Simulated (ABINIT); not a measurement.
# CsI (Pm-3m): a self-consistent loop beyond G0W0, cycle by cycle

Aim: iterate the self-energy on CsI (Pm-3m) and follow the gap from cycle to cycle.

Program: ABINIT 10.8.3. Level of theory: PBE and many-body steps on it, plane waves. Results are calculated unless marked as measured.

### Step 1. Starting point

It takes space group Pm-3m (No. 221, cubic). The conventional cell has a = 4.567 Å, b = 4.567 Å, c = 4.567 Å, α = 90.00°, β = 90.00°, γ = 90.00°. Nearest to Cs lie 8 I at 3.95 Å. Nearest to I lie 8 Cs at 3.95 Å. Farther neighbours and most contacts between anions are not listed.

The cell and positions come from the Crystallography Open Database and are kept as given unless a step says otherwise. Spin-orbit coupling is left out unless a step names it.

### Step 2. Empty states on the mesh, 4×4×4 mesh, 128 bands

This step: ABINIT 10.8.3; DFT, PBE, plane waves, norm-conserving pseudopotentials.

The sums over transitions need many empty states on a uniform mesh; this step solves for them.

The input, run.abi:

```
acell 3*1.0 Angstrom
rprim 
  4.566700000000 0.000000000000 0.000000000000
  0.000000000000 4.566700000000 0.000000000000
  0.000000000000 0.000000000000 4.566700000000
ntypat 2
znucl 55 53
natom 2
typat 1 2
xred 
  0.000000000000 0.000000000000 0.000000000000
  0.500000000000 0.500000000000 0.500000000000
pp_dirpath "pseudos"
pseudos "Cs.upf, I.upf"
ecut 31
ngkpt 4 4 4
nshiftk 1
shiftk 0 0 0
kptopt 1
chksymbreak 0
iscf -2
irdden 1
istwfk *1
nband 128
nbdbuf 10
tolwfr 1e-09
nstep 60
prtvol 0
indata_prefix "in"
outdata_prefix "out"
tmpdata_prefix "tmp"
```

The run is started by

```
> OMP_NUM_THREADS=1 mpirun -n 8 abinit run.abi > log
```

Numbers of over 12 decimals in the logs are rounded to 6 here.

What it wrote:

```text
.Version 10.8.3 of ABINIT. v10.8.2 released Aug 2026.

 Symmetries : space group Pm -3 m (#221); Bravais cP (primitive cubic)
[... echo of the input left out ...]
== DATASET  1 ==================================================================
-   mpi_nproc: 8, omp_nthreads: 1 (-1 if OMP is not activated)
-    --> not optimal distribution: autoparal keyword recommended in input file <--

--- !DatasetInfo
iteration_state: {dtset: 1, }
dimensions: {natom: 2, nkpt: 10, mband: 128, nsppol: 1, nspinor: 1, nspden: 1, mpw: 5400, }
cutoff_energies: {ecut:  31.0, pawecutdg:  -1.0, }
[...]
2.21881    2.21881    2.21881    2.22958    2.22958    2.22958    2.23282    2.23282
   2.23282    2.28194    2.28194    2.28200    2.29267    2.29267    2.29408    2.30117
 prteigrs : prtvol=0 or 1, do not print more k-points.

== END DATASET(S) ==============================================================
================================================================================

 -outvars: echo values of variables after computation  --------
            nband         128
             nkpt          10
          spgroup         221
 [... the other variables as echoed above ...]

 Calculation completed.
```

It took 39 s on 8 MPI ranks of AMD EPYC 9R45, shared host; peak memory 0.7 GiB; 5.1 min of CPU time.

This step gave:

* gap: 3.883 eV
* k of the valence top: 0.5, 0.5, 0
* k of the conduction bottom: 0, 0, 0
* least direct gap: 3.969 eV
* k points computed: 10
* lowest point of the top converged band, above the valence top: 56.3553 eV

On this mesh the gap is 3.883 eV.

The density comes from a self-consistent run that is not shown.

### Step 3. Screening, 4×4×4 mesh, 118 bands, screening to 108.8 eV

The RPA dielectric matrix is built and inverted for each q.

This step: RPA screening on PBE, plane waves, norm-conserving pseudopotentials.

run.abi, as its differences from that of step 2:

```diff
@@ -20,10 +20,11 @@
 chksymbreak 0
-iscf -2
-irdden 1
 istwfk *1
-nband 128
-nbdbuf 10
-tolwfr 1e-09
-nstep 60
-prtvol 0
+occopt 1
+irdwfk 1
+optdriver 3
+nband 118
+ecuteps 4
+inclvkb 2
+awtr 1
+symchi 1
 indata_prefix "in"
```

What it wrote:

```text
.Version 10.8.3 of ABINIT. v10.8.2 released Aug 2026.

 Symmetries : space group Pm -3 m (#221); Bravais cP (primitive cubic)
[... echo of the input left out ...]
== DATASET  1 ==================================================================
-   mpi_nproc: 8, omp_nthreads: 1 (-1 if OMP is not activated)

--- !DatasetInfo
iteration_state: {dtset: 1, }
dimensions: {natom: 2, nkpt: 10, mband: 118, nsppol: 1, nspinor: 1, nspden: 1, mpw: 5400, }
cutoff_energies: {ecut:  31.0, pawecutdg:  -1.0, }
electrons: {nelect:   1.60000000E+01, charge:   0.00000000E+00, occopt:   1.00000000E+00, tsmear:   1.00000000E-02, }

 SCREENING: Calculation of the susceptibility and dielectric matrices

 Based on a program developped by R.W. Godby, V. Olevano, G. Onida, and L. Reining.
 Incorporated in ABINIT by V. Olevano, G.-M. Rignanese, and M. Torrent.
.Using double precision arithmetic ; gwpc =  8

[... cell and pseudopotentials left out ...]
--------------------------------------------------------------------------------

 ==== K-mesh for the wavefunctions ====
 Number of points in the irreducible wedge :    10
[... list of points left out ...]
 Together with 48 symmetry operations and time-reversal symmetry
 yields    64 points in the full Brillouin Zone.

 ==== Q-mesh for the screening function ====
 Number of points in the irreducible wedge :    10
[... list of points left out ...]
 Together with 48 symmetry operations and time-reversal symmetry
 yields    64 points in the full Brillouin Zone.

 setmesh: FFT mesh size selected  =    30x   30x   30
          total number of points  =        27000

 vcoul_init : cutoff-mode = AUXILIARY_FUNCTION
 q-points for optical limit:   1
     1)      0.000010    0.000020    0.000030

- screening: taking advantage of time-reversal symmetry
- Maximum band index for partially occupied states nbvw = 8
- Remaining bands to be divided among processors   nbcw = 110
- Number of bands treated by each node ~13

 Number of electrons calculated from density =   16.0000; Expected =   16.0000
 average of density, n =  0.024895
 r_s =    2.1245
 omega_plasma =   15.2200 [eV]

 calculating chi0 at frequencies [eV] :
  1    0.000000E+00    0.000000E+00
  2    0.000000E+00    1.521996E+01

--------------------------------------------------------------------------------
  q-point number  1        q = ( 0.000000, 0.000000, 0.000000) [r.l.u.]
--------------------------------------------------------------------------------
[... chi0 elements left out ...]
 For q-point:  0.000010 0.000020 0.000030
  dielectric constant =   3.1234
  dielectric constant without local fields =   3.8022

  Average fulfillment of the sum rule on Im[epsilon] for q-point    1 :     90.04  [%]
[... wings left out ...]
  q-point number  2        q = ( 0.250000, 0.000000, 0.000000) [r.l.u.]
--------------------------------------------------------------------------------
[... chi0 elements left out ...]
  Average fulfillment of the sum rule on Im[epsilon] for q-point    2 :    102.68  [%]

 [... 8 further q-points ...]
```

It took 11 s on 8 MPI ranks; peak memory 1.8 GiB.

Numbers from this step:

| Property | Result |
| --- | --- |
| ε∞ with local fields, on this mesh, along the program's q direction | 3.123 |
| the same without local fields | 3.802 |
| plasma frequency | 15.22 eV |
| plane waves in the screening matrix | 251 |

Local fields lower ε∞ by 18 %.

### Step 4. G0W0

The self-energy is evaluated for the states that the input lists, and the levels follow from it, in one-shot runs by the linearised quasiparticle equation.

This step: G0W0 on PBE, plane waves, norm-conserving pseudopotentials.

run.abi, as its differences from that of step 3:

```diff
@@ -23,8 +23,17 @@
 irdwfk 1
-optdriver 3
+optdriver 4
 nband 118
+gwcalctyp 0
+ecutsigx 31
+symsigma 1
+nkptgw 2
+kptgw 
+  0.5000000000 0.5000000000 0.0000000000
+  0.0000000000 0.0000000000 0.0000000000
+bdgw 
+  6 10
+  6 11
 ecuteps 4
-inclvkb 2
-awtr 1
-symchi 1
+irdscr 1
+ppmodel 1
 indata_prefix "in"
```

What it wrote:

```text
.Version 10.8.3 of ABINIT. v10.8.2 released Aug 2026.

 Symmetries : space group Pm -3 m (#221); Bravais cP (primitive cubic)
[... echo of the input left out ...]
== DATASET  1 ==================================================================
-   mpi_nproc: 8, omp_nthreads: 1 (-1 if OMP is not activated)

--- !DatasetInfo
iteration_state: {dtset: 1, }
dimensions: {natom: 2, nkpt: 10, mband: 118, nsppol: 1, nspinor: 1, nspden: 1, mpw: 5400, }
cutoff_energies: {ecut:  31.0, pawecutdg:  -1.0, }
electrons: {nelect:   1.60000000E+01, charge:   0.00000000E+00, occopt:   1.00000000E+00, tsmear:   1.00000000E-02, }

 SIGMA: Calculation of the GW corrections

 Based on a program developped by R.W. Godby, V. Olevano, G. Onida, and L. Reining.
 Incorporated in ABINIT by V. Olevano, G.-M. Rignanese, and M. Torrent.
.Using double precision arithmetic ; gwpc =  8

[... cell and pseudopotentials left out ...]
--------------------------------------------------------------------------------

 ==== K-mesh for the wavefunctions ====
 Number of points in the irreducible wedge :    10
[... list of points left out ...]
 Together with 48 symmetry operations and time-reversal symmetry
 yields    64 points in the full Brillouin Zone.

 ==== Q-mesh for screening function ====
 Number of points in the irreducible wedge :    10
[... list of points left out ...]
 Together with 48 symmetry operations and time-reversal symmetry
 yields    64 points in the full Brillouin Zone.

 vcoul_init : cutoff-mode = AUXILIARY_FUNCTION
 q-points for optical limit:   1
     1)      0.000010    0.000020    0.000030
 setmesh: FFT mesh size selected  =    45x   45x   45
          total number of points  =        91125

 Number of electrons calculated from density =   16.0000; Expected =   16.0000
 average of density, n =  0.024895
 r_s =    2.1245
 omega_plasma =   15.2200 [eV]

 === KS Band Gaps ===
  >>>> For spin  1
   Minimum direct gap =   3.9685 [eV], located at k-point      :   0.0000  0.0000  0.0000
   Fundamental gap    =   3.8826 [eV], Top of valence bands at :   0.5000  0.5000  0.0000
                                       Bottom of conduction at :   0.0000  0.0000  0.0000
 SIGMA fundamental parameters:
 PLASMON POLE MODEL  1
 number of plane-waves for SigmaX                 5257
 number of plane-waves for SigmaC and W            251
 number of plane-waves for wavefunctions          5257
 number of bands                                   118
 number of independent spin polarizations            1
 number of spinorial components                      1
 number of k-points in IBZ                          10
 number of q-points in IBZ                          10
 number of symmetry operations                      48
 number of k-points in BZ                           64
 number of q-points in BZ                           64
 number of frequencies for dSigma/dE                 9
 frequency step for dSigma/dE [eV]                0.25
 number of omega for Sigma on real axis              0
 max omega for Sigma on real axis  [eV]           0.00
 zcut for avoiding poles [eV]                     0.10

 EPSILON^-1 parameters (SCR file):
 dimension of the eps^-1 matrix on file            251
 dimension of the eps^-1 matrix used               251
 number of plane-waves for wavefunctions          5257
 number of bands                                   118
 number of q-points in IBZ                          10
 number of frequencies                               2
 number of real frequencies                          1
 number of imag frequencies                          1

 matrix elements of self-energy operator (all in [eV])

 Perturbative Calculation

--- !SelfEnergy_ee
iteration_state: {dtset: 1, }
kpoint     : [   0.500,    0.500,    0.000, ]
spin       : 1
KS_gap     :    4.255
QP_gap     :    5.986
Delta_QP_KS:    1.731
data: !SigmaeeData |
     Band     E0 <VxcDFT>   SigX SigC(E0)      Z dSigC/dE  Sig(E)    E-E0       E
        6   0.521 -10.693 -14.016   1.679   0.798  -0.254 -12.004  -1.311  -0.791
        7   0.521 -10.693 -14.016   1.679   0.798  -0.254 -12.004  -1.311  -0.791
        8   1.377 -11.175 -14.175   1.523   0.802  -0.247 -12.359  -1.184   0.192
        9   5.632  -6.875  -3.183  -3.043   0.842  -0.188  -6.328   0.547   6.178
       10   6.310  -7.494  -3.617  -3.059   0.839  -0.191  -6.808   0.686   6.996

--- !SelfEnergy_ee
iteration_state: {dtset: 1, }
kpoint     : [   0.000,    0.000,    0.000, ]
spin       : 1
KS_gap     :    3.968
QP_gap     :    5.687
Delta_QP_KS:    1.719
data: !SigmaeeData |
     Band     E0 <VxcDFT>   SigX SigC(E0)      Z dSigC/dE  Sig(E)    E-E0       E
        6   1.291 -11.162 -14.184   1.532   0.802  -0.246 -12.357  -1.195   0.095
        7   1.291 -11.162 -14.184   1.532   0.802  -0.246 -12.357  -1.195   0.095
        8   1.291 -11.162 -14.184   1.532   0.802  -0.246 -12.357  -1.195   0.095
        9   5.259  -6.867  -3.168  -3.080   0.845  -0.183  -6.344   0.524   5.783
       10   5.570  -6.929  -3.251  -3.002   0.841  -0.190  -6.360   0.569   6.139
       11   5.570  -6.929  -3.251  -3.002   0.841  -0.190  -6.360   0.569   6.139

== END DATASET(S) ==============================================================
================================================================================

 -outvars: echo values of variables after computation  --------
           etotal      0.0000000000E+00
            nband         118
             nkpt          10
          spgroup         221
 [... the other variables as echoed above ...]

 Calculation completed.
```

The job ended after 7.5 s (8 MPI ranks; peak memory 1.8 GiB).

This step gave:

```
G0W0 gap on the points computed              : 5.591 eV
starting gap on the mesh                     : 3.883 eV
k of the valence top                         : 0.5, 0.5, 0
k of the conduction bottom                   : 0, 0, 0
Z at the valence top                         : 0.802
Z at the conduction bottom                   : 0.845
least direct G0W0 gap on the computed points : 5.688 eV
```

The gap on the mesh goes from 3.88 eV to 5.59 eV, a correction of +1.71 eV.

### Step 5. Self-consistent COHSEX, cycle 1

This step: self-consistent COHSEX on PBE, plane waves, norm-conserving pseudopotentials.

run.abi, as its differences from that of step 4:

```diff
@@ -25,15 +25,31 @@
 nband 118
-gwcalctyp 0
+gwcalctyp 27
 ecutsigx 31
-symsigma 1
-nkptgw 2
+symsigma 0
+nkptgw 10
 kptgw 
+  0.0000000000 0.0000000000 0.0000000000
+  0.2500000000 0.0000000000 0.0000000000
+  0.5000000000 0.0000000000 0.0000000000
+  0.2500000000 0.2500000000 0.0000000000
+  0.5000000000 0.2500000000 0.0000000000
   0.5000000000 0.5000000000 0.0000000000
-  0.0000000000 0.0000000000 0.0000000000
+  0.2500000000 0.2500000000 0.2500000000
+  0.5000000000 0.2500000000 0.2500000000
+  0.5000000000 0.5000000000 0.2500000000
+  0.5000000000 0.5000000000 0.5000000000
 bdgw 
-  6 10
-  6 11
+  1 36
+  1 36
+  1 36
+  1 36
+  1 36
+  1 36
+  1 36
+  1 36
+  1 36
+  1 36
 ecuteps 4
 irdscr 1
-ppmodel 1
+rhoqpmix 0.3
 indata_prefix "in"
```

What it wrote:

```text
.Version 10.8.3 of ABINIT. v10.8.2 released Aug 2026.

 Symmetries : space group Pm -3 m (#221); Bravais cP (primitive cubic)
[... echo of the input left out ...]
== DATASET  1 ==================================================================
-   mpi_nproc: 8, omp_nthreads: 1 (-1 if OMP is not activated)

--- !DatasetInfo
iteration_state: {dtset: 1, }
dimensions: {natom: 2, nkpt: 10, mband: 118, nsppol: 1, nspinor: 1, nspden: 1, mpw: 5400, }
cutoff_energies: {ecut:  31.0, pawecutdg:  -1.0, }
electrons: {nelect:   1.60000000E+01, charge:   0.00000000E+00, occopt:   1.00000000E+00, tsmear:   1.00000000E-02, }

 SIGMA: Calculation of the GW corrections

 Based on a program developped by R.W. Godby, V. Olevano, G. Onida, and L. Reining.
 Incorporated in ABINIT by V. Olevano, G.-M. Rignanese, and M. Torrent.
.Using double precision arithmetic ; gwpc =  8

[... cell and pseudopotentials left out ...]
--------------------------------------------------------------------------------

 ==== K-mesh for the wavefunctions ====
 Number of points in the irreducible wedge :    10
[... list of points left out ...]
 Together with 48 symmetry operations and time-reversal symmetry
 yields    64 points in the full Brillouin Zone.

 ==== Q-mesh for screening function ====
 Number of points in the irreducible wedge :    10
[... list of points left out ...]
 Together with 48 symmetry operations and time-reversal symmetry
 yields    64 points in the full Brillouin Zone.

 vcoul_init : cutoff-mode = AUXILIARY_FUNCTION
 q-points for optical limit:   1
     1)      0.000010    0.000020    0.000030
 setmesh: FFT mesh size selected  =    45x   45x   45
          total number of points  =        91125

 Number of electrons calculated from density =   16.0000; Expected =   16.0000
[...]
QP_gap     :    9.141
Delta_QP_KS:    3.036
data: !SigmaeeData |
     Band     E_DFT   <VxcDFT>   E(N-1)  <Hhartree>   SigX  SigC[E(N-1)]    Z     dSigC/dE  Sig[E(N)]  DeltaE  E(N)_pert E(N)_diago
[...]
--- !SelfEnergy_ee
iteration_state: {dtset: 1, }
kpoint     : [   0.500,    0.500,    0.500, ]
spin       : 1
KS_gap     :    8.479
QP_gap     :   11.656
Delta_QP_KS:    3.176
data: !SigmaeeData |
     Band     E_DFT   <VxcDFT>   E(N-1)  <Hhartree>   SigX  SigC[E(N-1)]    Z     dSigC/dE  Sig[E(N)]  DeltaE  E(N)_pert E(N)_diago
[...]
35    20.366   -11.189    20.366    31.555    -2.979    -6.714     1.000     0.000    -9.694     1.495    21.861    22.101
       36    20.366   -11.189    20.366    31.555    -2.979    -6.714     1.000     0.000    -9.693     1.496    21.862    22.101

 New Fermi energy :        4.971661E-02 Ha ,    1.352858E+00 eV
 New Exchange energy :    -4.968314E+00 Ha ,   -1.351947E+02 eV

 === QP Band Gaps ===
  >>>> For spin  1
   Minimum direct gap =   6.7134 [eV], located at k-point      :   0.0000  0.0000  0.0000
   Fundamental gap    =   6.6260 [eV], Top of valence bands at :   0.5000  0.5000  0.0000
                                       Bottom of conduction at :   0.0000  0.0000  0.0000

 writing QP data on file : out_QPS

 Convergence of QP corrections
 >>>>> For spin  1 <<<<<
.  kptgw no:  1; Maximum DeltaE = (  -5.361   0.000) for band index:  1
.  kptgw no:  2; Maximum DeltaE = (  -5.360   0.000) for band index:  1
.  kptgw no:  3; Maximum DeltaE = (  -5.358   0.000) for band index:  1
[...]
.  kptgw no:  9; Maximum DeltaE = (  -5.352   0.000) for band index:  1
.  kptgw no: 10; Maximum DeltaE = (  -5.350   0.000) for band index:  1

== END DATASET(S) ==============================================================
================================================================================

 -outvars: echo values of variables after computation  --------
           etotal      0.0000000000E+00
            nband         118
             nkpt          10
          spgroup         221
 [... the other variables as echoed above ...]

 Calculation completed.
```

Wall time 70 s (8 MPI ranks); peak memory 5.9 GiB; 9.3 min of CPU time.

This step gave:

| Item | Value |
| --- | --- |
| quasiparticle gap on the mesh | 6.626 eV |
| gap of the density functional on the mesh | 3.883 eV |
| k of the valence top | 0.5, 0.5, 0 |
| k of the conduction bottom | 0, 0, 0 |
| Z at the valence top | 1 |
| Z at the conduction bottom | 1 |
| least direct quasiparticle gap on the computed points | 6.714 eV |

Against G0W0 in ABINIT (4×4×4 mesh, 118 bands, screening to 108.8 eV, Godby-Needs plasmon pole), the gap moves by +1.035 eV.

[end of part 1 of 4]

[Paths, hosts, dates, memory and timing lines, banners, echoed tables and standing remarks are left out of the program output.]

[Logs are printed without paths, hosts, clocks, repeated set-up lines and the standing remarks that a program may print on its own settings, such as how far it seeks lower states.]

[Runs of the session that timed out or met a known fault of the program may be left out.]

[Hosts, paths, dates, database ids (printed as entryN), source tags and the programs' standing remarks are cut or masked in the printed files.]

[G0W0 gaps are taken among the corrected bands and points alone; a level outside them can change the order at an edge.]

[Where the unnamed code stands beside ABINIT at settings called matched, ABINIT's density can come from a denser mesh and the files from another edition; pairs whose starting gaps differed by over 0.03 eV were left out, so agreement reads better than it is.]
